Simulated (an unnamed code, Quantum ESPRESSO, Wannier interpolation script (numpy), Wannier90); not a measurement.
## BePd: spin Hall conductivity from Wannier functions

How well does BePd turn a charge current into a spin current?

Program: the unnamed code. Level of theory: PBE, plane waves, spinors with spin–orbit coupling; Wannier interpolation. Results are calculated unless marked as measured.

## 1. Set-up

Symmetry: Pm-3m, No. 221, cubic system. Conventional cell: a = 2.813 Å, b = 2.813 Å, c = 2.813 Å, α = 90.00°, β = 90.00°, γ = 90.00°. Be has 8 Pd at 2.44 Å nearest. Nearest to Pd lie 8 Be at 2.44 Å. Farther neighbours are not listed.

The cell is taken from the Crystallography Open Database. 

## 2. The state with spin–orbit coupling

Without spin–orbit coupling the spin Hall conductivity of a non-magnetic crystal vanishes, so the run uses two-component states. It also sets the energy scale for the windows of the Wannier step. A path through the zone is solved too, as a test for the model.

File input.yaml:

```yaml
crystal:
  lattice:
    - [2.813, 0.0, 0.0]
    - [0.0, 2.813, 0.0]
    - [0.0, 0.0, 2.813]
  atoms:
    - { symbol: Be, position: [0.0, 0.0, 0.0] }
    - { symbol: Pd, position: [0.5, 0.5, 0.5] }
kpoints:
  mp_grid: { grid: [7, 7, 7], shift: [0.5, 0.5, 0.5] }
  band_path:
    path:
      - [0.0, 0.0, 0.0]
      - [0.0, 0.5, 0.0]
      - [0.5, 0.5, 0.0]
      - [0.0, 0.0, 0.0]
      - [0.5, 0.5, 0.5]
      - [0.0, 0.5, 0.0]
    npoints: 15
scf:
  occupations: { method: fermi_dirac, width: 0.05 }
  n_extra_bands: 16
  max_iter: 120
  mixing: { algorithm: broyden, beta: 0.5 }
hamiltonian:
  xc: pbe
  pseudopotentials: { kind: nc_fr }
magnetization:
  noncollinear: true
  spin_orbit: true
basis:
  ecutwfc: 960.0
output:
  write_bands: true
  eigenvalues: true
checkpoint:
  write: ck
```

The run is started by

```bash
> dft run input.yaml --threads 2 --pin off --max-ram 6144MiB --backend cpu --events-out ev --progress --plain --runs-dir out
```

Numbers of over 12 decimals in the logs are rounded to 6 here.

Output:

```text
Warning: basis.ecutwfc = 960 eV is below the records' recommended 1197.300995 eV, and the density's cutoff is lower with it unless basis.ecutrho_ratio is high enough to keep the records' density cutoff: compare with a run at a higher cutoff
scf.n_extra_bands = 16 over 22 filled bands (N_el = 22.0): the run solves 38 bands
Engine: dft, aarch64-unknown-linux-gnu
Pseudopotentials: kind: nc_fr
Pseudopotential: Be, nc_fr, valence charge 4, recommended cutoff 1197.300995 eV (normal), Be.nc_fr.paw (PseudoDojo's, or run here from an input of PseudoDojo's: the run reads no file of this project's for it)
Pseudopotential: Pd, nc_fr, valence charge 18, recommended cutoff 1115.666836 eV (normal), Pd.nc_fr.paw (PseudoDojo's, or run here from an input of PseudoDojo's: the run reads no file of this project's for it)
Functional definition: PBE
  parameter kappa = 0.804
  parameter beta = 0.066725
  exchange = pbe_x(kappa = kappa, mu = beta*pi^2/3)
  correlation = pbe_c(beta = beta)
non-collinear run that drives no moment, with spin-orbit: no starting moment large enough to seed its density (crystal.atoms[].spin), no starting occupations that ask for one, no magnetisation constraint and no magnetic field, so the semilocal B_xc is pinned to zero
Crystal: 2 atoms, lattice volume = 22.259 Å³
Basis set: ecut = 960 eV, 1503 PW (Γ)
Bands: 38, of which v1, the nominal top of the filled ones, is band 22 counted from 1 (21 counted from 0)
Symmetry: 48 space group operations + 48 with time reversal
Magnetic group: BNS 221.93 (UNI 1595), of the structure as read, at distance tolerance 2.8e-5 Å
k-points: 20 of 343
Projection manifold: j_resolved (fully-relativistic pseudo-atomic orbitals)
Non-local potential: Be, projectors of the file, l = 0: 2, l = 1: 4
Non-local potential: Pd, projectors of the file, l = 0: 2, l = 1: 4, l = 2: 4
Initial density: superposition of atomic densities (chi_scale 0.1, normalization cell, long waves kept (reshape's long-wave potential 0.00 eV rms))
Initial wavefunctions: pseudopotential atomic-orbital guess
Functional: x = pbe(κ = 0.804, μ = 0.219515), c = pbe(β = 0.066725)
SCF iter   1: F=—  HF=-4071.413300 eV  |F-HF|=—  |Δ(HF+E_count)|=         —  Δρ=2.59e-1  dr2=1.88e1  dr2_m=0.00e0 (ungated)  ethr=3.10e-3  |M|=0.00e0 ∫|m|=0.00e0 μB  |m|>n=0.0e0 m-floor=0.0e0 τ_xc=0.0e0  β_m=0.50  ⟨swp⟩=8.9  Hψ=2511  notcnv=0  defer=76
preconditioner: auto → none  [insulator: Δε(μ)=0.121 eV  Ē_g=14.627 eV  σ=0.050 eV  W_gap=0.50  n_scr=6 (ndim 8)  ℏωp=27.3 eV  f_vac=0.000  D(μ)=0.85/eV (n_scr^D=6)  ε∞_Penn≈4.5]
SCF iter   2: F=—  HF=-4071.390511 eV  |F-HF|=—  |Δ(HF+E_count)|=   2.28e-2  Δρ=2.61e-1  dr2=1.51e1  dr2_m=0.00e0 (ungated)  ethr=3.10e-3  |M|=0.00e0 ∫|m|=0.00e0 μB  |m|>n=0.0e0 m-floor=0.0e0 τ_xc=0.0e0  β_m=0.50  ⟨swp⟩=5.2  Hψ=1031  notcnv=0  defer=180  κ⁻¹=1.0e0(r=1)
SCF iter   3: F=—  HF=-4067.409506 eV  |F-HF|=—  |Δ(HF+E_count)|=    3.98e0  Δρ=2.30e-2  dr2=8.23e-2  dr2_m=0.00e0 (ungated)  ethr=3.10e-3  |M|=0.00e0 ∫|m|=0.00e0 μB  |m|>n=0.0e0 m-floor=0.0e0 τ_xc=0.0e0  β_m=0.50  ⟨swp⟩=3.9  Hψ=829  notcnv=0  defer=194  κ⁻¹=2.2e-3(r=2)
SCF iter   4: F=—  HF=-4067.388740 eV  |F-HF|=—  |Δ(HF+E_count)|=   2.08e-2  Δρ=6.70e-3  dr2=3.69e-3  dr2_m=0.00e0 (ungated)  ethr=3.74e-4  |M|=0.00e0 ∫|m|=0.00e0 μB  |m|>n=0.0e0 m-floor=0.0e0 τ_xc=0.0e0  β_m=0.50  ⟨swp⟩=3.5  Hψ=691  notcnv=0  defer=188  κ⁻¹=6.9e-5(r=3)
SCF iter   5: F=—  HF=-4067.388861 eV  |F-HF|=—  |Δ(HF+E_count)|=   1.21e-4  Δρ=5.46e-4  dr2=1.31e-5  dr2_m=0.00e0 (ungated)  ethr=1.68e-5  |M|=0.00e0 ∫|m|=0.00e0 μB  |m|>n=0.0e0 m-floor=0.0e0 τ_xc=0.0e0  β_m=0.50  ⟨swp⟩=2.4  Hψ=520  notcnv=0  defer=188  κ⁻¹=2.4e-7(r=4)
SCF iter   6: F=—  HF=-4067.388861 eV  |F-HF|=—  |Δ(HF+E_count)|=   2.18e-7  Δρ=1.55e-4  dr2=2.18e-6  dr2_m=0.00e0 (ungated)  ethr=5.94e-8  |M|=0.00e0 ∫|m|=0.00e0 μB  |m|>n=0.0e0 m-floor=0.0e0 τ_xc=0.0e0  β_m=0.50  ⟨swp⟩=2.9  Hψ=629  notcnv=0  defer=188  κ⁻¹=1.0e-8(r=5)
SCF iter   7: F=—  HF=-4067.388860 eV  |F-HF|=—  |Δ(HF+E_count)|=   3.01e-7  Δρ=3.87e-5  dr2=3.56e-7  dr2_m=0.00e0 (ungated)  ethr=9.89e-9  |M|=0.00e0 ∫|m|=0.00e0 μB  |m|>n=0.0e0 m-floor=0.0e0 τ_xc=0.0e0  β_m=0.50  ⟨swp⟩=2.1  Hψ=425  notcnv=0  defer=188  κ⁻¹=7.9e-11(r=6)
SCF iter   8: F=-4067.388860 eV  HF=-4067.388860 eV  |F-HF|=2.79e-8  |Δ(HF+E_count)|=   7.58e-8  Δρ=1.09e-5  dr2=3.17e-8  dr2_m=0.00e0 (ungated)  ethr=4.55e-10  |M|=0.00e0 ∫|m|=0.00e0 μB  |m|>n=0.0e0 m-floor=0.0e0 τ_xc=0.0e0  ⟨swp⟩=13.2  Hψ=2148  notcnv=0
SCF 1 converged in 8 iterations: F = -4067.388860 eV  dr2 = 3.17e-8
NSCF: frozen V_eff on 76 k-points
SCF converged after 8 iterations
Stability not checked: this state was not tested for a lower state beside it, because the mixer in use, unlike msr1, does not test its closes by its own steps (another_mixer; see scf.mixing.algorithm and scf.lower_state_search)
Magnetization: |M| = 0.0000 μB,  M = (+0.0000, +0.0000, +0.0000) μB
Absolute magnetization: 0.0000 μB (∫|m|)
  site 0: m = (+0.0000, +0.0000, +0.0000) μB, |m| = 0.0000 μB  (R = 1.00 Å)
  site 1: m = (+0.0000, +0.0000, +0.0000) μB, |m| = 0.0000 μB  (R = 1.00 Å)
Free energy (F): -4067.388860 eV
Harris-Foulkes:  -4067.388860 eV  (|F-HF|=2.79e-8)
Internal energy: -4067.381236 eV  (E = F + TS)
E sigma→0 (E₀):  -4067.385048 eV
Entropy (-TS):   -0.007624 eV (-3.812 meV/atom)
Fermi energy:    17.160490 eV
--- Per-component energies (eV) ---
  E_band       = -351.995320
  E_kinetic    = 1472.905527
  E_local      = -2797.507394  (includes V_loc(G=0)·N_el)
  E_nonlocal   = -205.405106
  E_hartree    = 870.529756
  E_xc         = -643.254187
  E_vxc        = -563.038609  (∫ρ·V_xc dr)
  E_ewald      = -2764.649831
  E_smearing   = -0.007624  (= −TS)
  E_closure    = 0.000000  (closes the sum)
  Σ components = -4067.388860   (vs F -4067.388860, Δ=0.00e0)
--- Band table (eV; the first three rows and the last of 20) ---
  k-point 0: bands = [... 18 lower, 14.6205, 14.6205, 14.8797, 14.8797, 22.2909, 22.2909, 22.4325, 22.4325, ... 12 higher]
  k-point 1: bands = [... 18 lower, 14.1589, 14.1589, 14.7880, 14.7880, 20.2956, 20.2956, 23.6101, 23.6101, ... 12 higher]
  k-point 2: bands = [... 18 lower, 13.7840, 13.7840, 14.8531, 14.8531, 18.1439, 18.1439, 25.3548, 25.3548, ... 12 higher]
  k-point 19: bands = [... 18 lower, 15.9795, 15.9795, 21.9273, 21.9273, 22.3510, 22.3510, 23.0513, 23.0513, ... 12 higher]
```

The job ended after 15 s (2 threads of Arm Neoverse V1, shared host; peak memory 0.44 GiB; 31 s of CPU time).

The column dr2 measures how far the density is from self-consistency, as an energy; F and HF (Harris–Foulkes) agree once it is small.

This step gave:

```
Fermi energy : 17.16 eV
```

The run, held to time reversal, converged; its Fermi energy lies at 17.16 eV on this program's zero.

The cutoff lies under the one recommended for these potentials, to save time; total energies need not be converged at it.

## 3. Overlaps and projections

Hall sums need up to millions of k-points, far too many to solve directly. Wannier functions carry the Hamiltonian from a coarse mesh to any point. States in the frozen window are kept exactly on the mesh, and the wide outer window gives the s and p orbitals states to project on.

Trial orbitals: Be 2s, Be 2p, Pd 5s, Pd 5p and Pd 4d (26 spinor functions). The windows are counted from the Fermi energy of the run before: outer to 48.0 eV above it, frozen to 3.0 eV.

input.yaml, the sections that differ from step 2:

```yaml
kpoints:
  mp_grid: { grid: [7, 7, 7], shift: [0.5, 0.5, 0.5] }
checkpoint:
  read: ck
  post_process_only: true
output:
  wannier:
    kmesh: [5, 5, 5]
    projections:
      - { species: Be, l: s, shell: 2 }
      - { species: Be, l: p, shell: 2 }
      - { species: Pd, l: s, shell: 5 }
      - { species: Pd, l: p, shell: 5 }
      - { species: Pd, l: d, shell: 4 }
    seedname: w
    disentanglement:
      window: [7.36, 65.16]
      frozen_window: [7.36, 20.16]
      conv_tol: 1.0e-07
      mix: 0.5
    minimise: true
    conv_tol: 1.0e-05
    max_iter: 1500
    write_tb: true
# crystal, scf, hamiltonian, magnetization, basis: as in step 2
```

Output:

```text
[...]
Be: the file doesn't list 2p, so it is added from the neutral free atom
Pd: the file doesn't list 5s, so it is added from the neutral free atom
Pd: the file doesn't list 5p, so it is added from the neutral free atom
[...]
Crystal: 2 atoms, lattice volume = 22.259 Å³
Basis set: ecut = 960 eV, 1503 PW (Γ)
Bands: 38, of which v1, the nominal top of the filled ones, is band 22 counted from 1 (21 counted from 0)
Symmetry: 48 space group operations + 48 with time reversal
[...]
k-points: 20 of 343
Projection manifold: j_resolved (fully-relativistic pseudo-atomic orbitals)
[...]
Stability of the state it starts from, as read at its close in the noncollinear treatment: not read, because the mixer in use, unlike msr1, does not test its closes by its own steps (another_mixer)
[...]
NSCF: frozen V_eff on 20 k-points
SCF 1: post-processed at a frozen density
[...]
WARN: eigensolver did not converge (k=0): 2 band(s) unlocked after 20 sweeps at ethr=1.93e-12 eV (storage-precision floor; scheduled 1.00e-12 eV) (lowest unlocked band 36, counted from 0; max residual 1.75e-4 eV among the unlocked bands, 1.75e-4 eV over every band; other slots of this pass that fall short are told together in one closing line; warning suppressed until the next SCF loop or pass starts)
WARN: eigensolver did not converge in 3 slots of this pass, the one above among them; of largest residual over every band (k=11): 2 band(s) unlocked (lowest unlocked band 36, counted from 0; max residual 2.94e-3 eV among the unlocked bands, 2.94e-3 eV over every band); of lowest unlocked band (k=0): band 36
the Wannier pass solved 12 of the 125 points of its mesh, and has the states at the others by symmetry: states obtained by the crystal's operations at points that were solved too leave a residual of 1.02e-12 eV (read by the count's bands and the next), within 5.56e-6 eV
[...]
post-processed at a frozen density (a non-self-consistent diagonalisation pass)
Frozen density: held to its close (this run's Kohn–Sham map moves it by 1.004 times the closing residual that it is held to, a close tighter than 2.5e-8 e/Å³ being held as that figure; up to 4 times is held)
Magnetization: |M| = 0.0000 μB,  M = (+0.0000, +0.0000, +0.0000) μB
Absolute magnetization: 0.0000 μB (∫|m|)
  site 0: m = (+0.0000, +0.0000, +0.0000) μB, |m| = 0.0000 μB  (R = 1.00 Å)
  site 1: m = (+0.0000, +0.0000, +0.0000) μB, |m| = 0.0000 μB  (R = 1.00 Å)
Free energy (F): -4067.388860 eV
[...]
Internal energy: -4067.381236 eV  (E = F + TS)
E sigma→0 (E₀):  -4067.385048 eV
Entropy (-TS):   -0.007624 eV (-3.812 meV/atom)
Fermi energy:    17.160490 eV
[...]
--- Band table (eV; the first three rows and the last of 20) ---
  k-point 0: bands = [... 18 lower, 14.6205, 14.6205, 14.8797, 14.8797, 22.2909, 22.2909, 22.4325, 22.4325, ... 12 higher]
  k-point 1: bands = [... 18 lower, 14.1589, 14.1589, 14.7880, 14.7880, 20.2956, 20.2956, 23.6101, 23.6101, ... 12 higher]
  k-point 2: bands = [... 18 lower, 13.7840, 13.7840, 14.8531, 14.8531, 18.1439, 18.1439, 25.3548, 25.3548, ... 12 higher]
  k-point 19: bands = [... 18 lower, 15.9795, 15.9795, 21.9273, 21.9273, 22.3510, 22.3510, 23.0513, 23.0513, ... 12 higher]
Wannier search: line search 1 of at most 1500: gauge-dependent spread (as the search counts it) 10.8850694 Å², largest recent change 7.0e0 Å² and fall left 1.3e-1 Å² against conv_tol 1.0e-5 Å², 0 stops escaped
WARN: <dir> 56 periodic images of 56 elements of H(R) lie 4.88e-4 to 1.95e-3 Å beyond their element's nearest image, near the 9.77e-4 Å window within which an element is shared among its images; whether they share it moves the interpolated H(k) by 1.1e-2 eV (Frobenius norm, root mean square over the Brillouin zone); at the model's own mesh points H(k) does not change
```

The job ended after 38 s (2 threads; peak memory 0.91 GiB).

Read from the output:

* gauge-invariant spread: 16.44 Å²
* total spread: 21.21 Å²
* line searches of the spread: 74
* subspace iterations: 124
* mean miss of frozen states between mesh points: 0.01127 eV

The run warns that some states missed the solver's threshold; the test on the path below shows whether that reached the model.

## 4. Berry-phase sums

The spin Berry curvature peaks sharply where spin–orbit coupling splits states near the Fermi energy, so the sum is repeated on finer meshes, and a temperature smooths the occupation step.

A script picks the subspace from the projections, lowers the spread by a short descent, and takes spin and orbital operators from the orthonormalised projections. Pairs of states closer than 0.02 eV are damped in the spin and orbital sums (the key broadening serves the optics alone). Meshes are rounded to multiples of the Wannier mesh, and the results are averaged over the point group, which imposes its zeros and equalities. The tops of the windows are set anew from the energies on the Wannier mesh. 

File berry.in:

```
seed = w
model = projections
fermi_energy = 17.16049
temperature = 100
threads = 2
electrons = 12
meshes = 35 35 35  75 75 75  110 110 110
reduce_mesh = true
outer_window = 7.36 64.20
frozen_window = 7.36 20.16
subspace_iterations = 15
spread_steps = 150
start = atomic
broadening = 0.2
bands_file = bands.tsv
path = 0 0 0  0 0.5 0  0.5 0.5 0  0 0 0  0.5 0.5 0.5  0 0.5 0
check_window = 1.5
```

The run is started by

```bash
> python berry.py berry.in
```

Output:

```text
Wannier interpolation of Berry-phase quantities

 bands 72, functions 26, k-points 125 (5 5 5), neighbours 6
 states in the outer window: 54 to 60; frozen: 12 to 14
 subspace: Omega_I = 16.2803 A^2 after 15 iterations; least singular value of the projections 5.02e-02; spread descent 48 steps; share on the trial orbitals 0.9884
 total spread 26.6921 A^2
   n      centre (A)                     spread (A^2)
   1    0.0000    0.0000    0.0000     0.9522
   2    0.0000    0.0000    0.0000     0.9522
   3    0.0000    0.0000    0.0000     0.8217
   4    0.0000    0.0000    0.0000     0.8217
   5    0.0000    0.0000    0.0000     0.8217
   6    0.0000    0.0000    0.0000     0.8217
[...]
sums are averaged over 96 operations of the point group (48 with time reversal)
 Fermi level of the model for 12 electrons at 100 K: 17.1524 eV (-8 meV from the typed one)

 bands on the path within 1.5 eV of the Fermi level: miss against the run's own, r.m.s. 55.0 meV, largest 139 meV (210 levels)
 model ready after 13 s

 anomalous Hall conductivity at the Fermi level (S/cm)
   mesh            T = 0: yz          zx          xy    |  T: yz          zx          xy       seconds   points summed
   35   35   35          0.0         0.0         0.0  |         0.0         0.0         0.0      27.5     42875
   75   75   75          0.0         0.0         0.0  |         0.0         0.0         0.0       9.7     15000
  110  110  110          0.0         0.0         0.0  |         0.0         0.0         0.0      29.0     45500
 mesh 35 35 35: spin Hall z:xy x:yz y:zx       3.1       3.1       3.1; orbital    1066.3    1066.3    1066.3; Nernst   0.000   0.000   0.000
 mesh 75 75 75: spin Hall z:xy x:yz y:zx       2.9       2.9       2.9; orbital    1066.3    1066.3    1066.3; Nernst   0.000   0.000   0.000
 mesh 110 110 110: spin Hall z:xy x:yz y:zx       1.7       1.7       1.7; orbital    1070.4    1070.4    1070.4; Nernst   0.000   0.000   0.000
 largest part removed by the averaging on the shifted mesh 35 35 35 (noise of model and mesh): ahc 0, shc 4, ohc 67

 at the Fermi level, T = 100 K: states below 12.000, density of states 1.114 /eV a cell
[...]
plasma energies xx yy zz (eV):    7.167    7.167    7.167
[...]
spin Hall conductivity ((hbar/e) S/cm); rows current, columns field
   x         0.0        0.0        0.0
             0.0        0.0        1.7
             0.0       -1.7        0.0
   y         0.0        0.0       -1.7
             0.0        0.0        0.0
             1.7        0.0        0.0
   z         0.0        1.7        0.0
            -1.7        0.0        0.0
             0.0        0.0        0.0
 orbital (atom-centred) Hall conductivity ((hbar/e) S/cm); rows current, columns field
   x         0.0        0.0        0.0
             0.0        0.0     1070.4
             0.0    -1070.4        0.0
   y         0.0        0.0    -1070.4
             0.0        0.0        0.0
          1070.4        0.0        0.0
   z         0.0     1070.4        0.0
         -1070.4        0.0        0.0
             0.0        0.0        0.0
[...]
done after 79 s
```

It took 79 s on 2 threads; peak memory 0.39 GiB; 2.5 min of CPU time.

The model misses the run's bands near the Fermi energy by more than 50 meV r.m.s. or 400 meV, so its sums are not taken as properties.

Numbers from this step:

| Property | Result |
| --- | --- |
| least singular value of the projections | 0.05016 |
| miss along the path near the Fermi energy, r.m.s. | 0.05502 eV |
| miss along the path near the Fermi energy, largest | 0.1386 eV |

[end of part 1 of 2]

[Logs and program files are shortened in this print: banners, set-up blocks, solver, clock and traceback lines can be left out without a mark of their own.]

[Logs are printed without paths, hosts, clocks, repeated set-up lines and the standing remarks that a program may print on its own settings, such as how far it seeks lower states.]

[Hosts, paths, dates, database ids (printed as entryN), source tags and the programs' standing remarks are cut or masked in the printed files.]

[Where a cell is said to come from a database of computed structures, the database is the Materials Project.]

[Lattice constants of own cells that a recipe calls measured were typed without a cited source.]

[This study's Quantum ESPRESSO runs used version 7.5.]
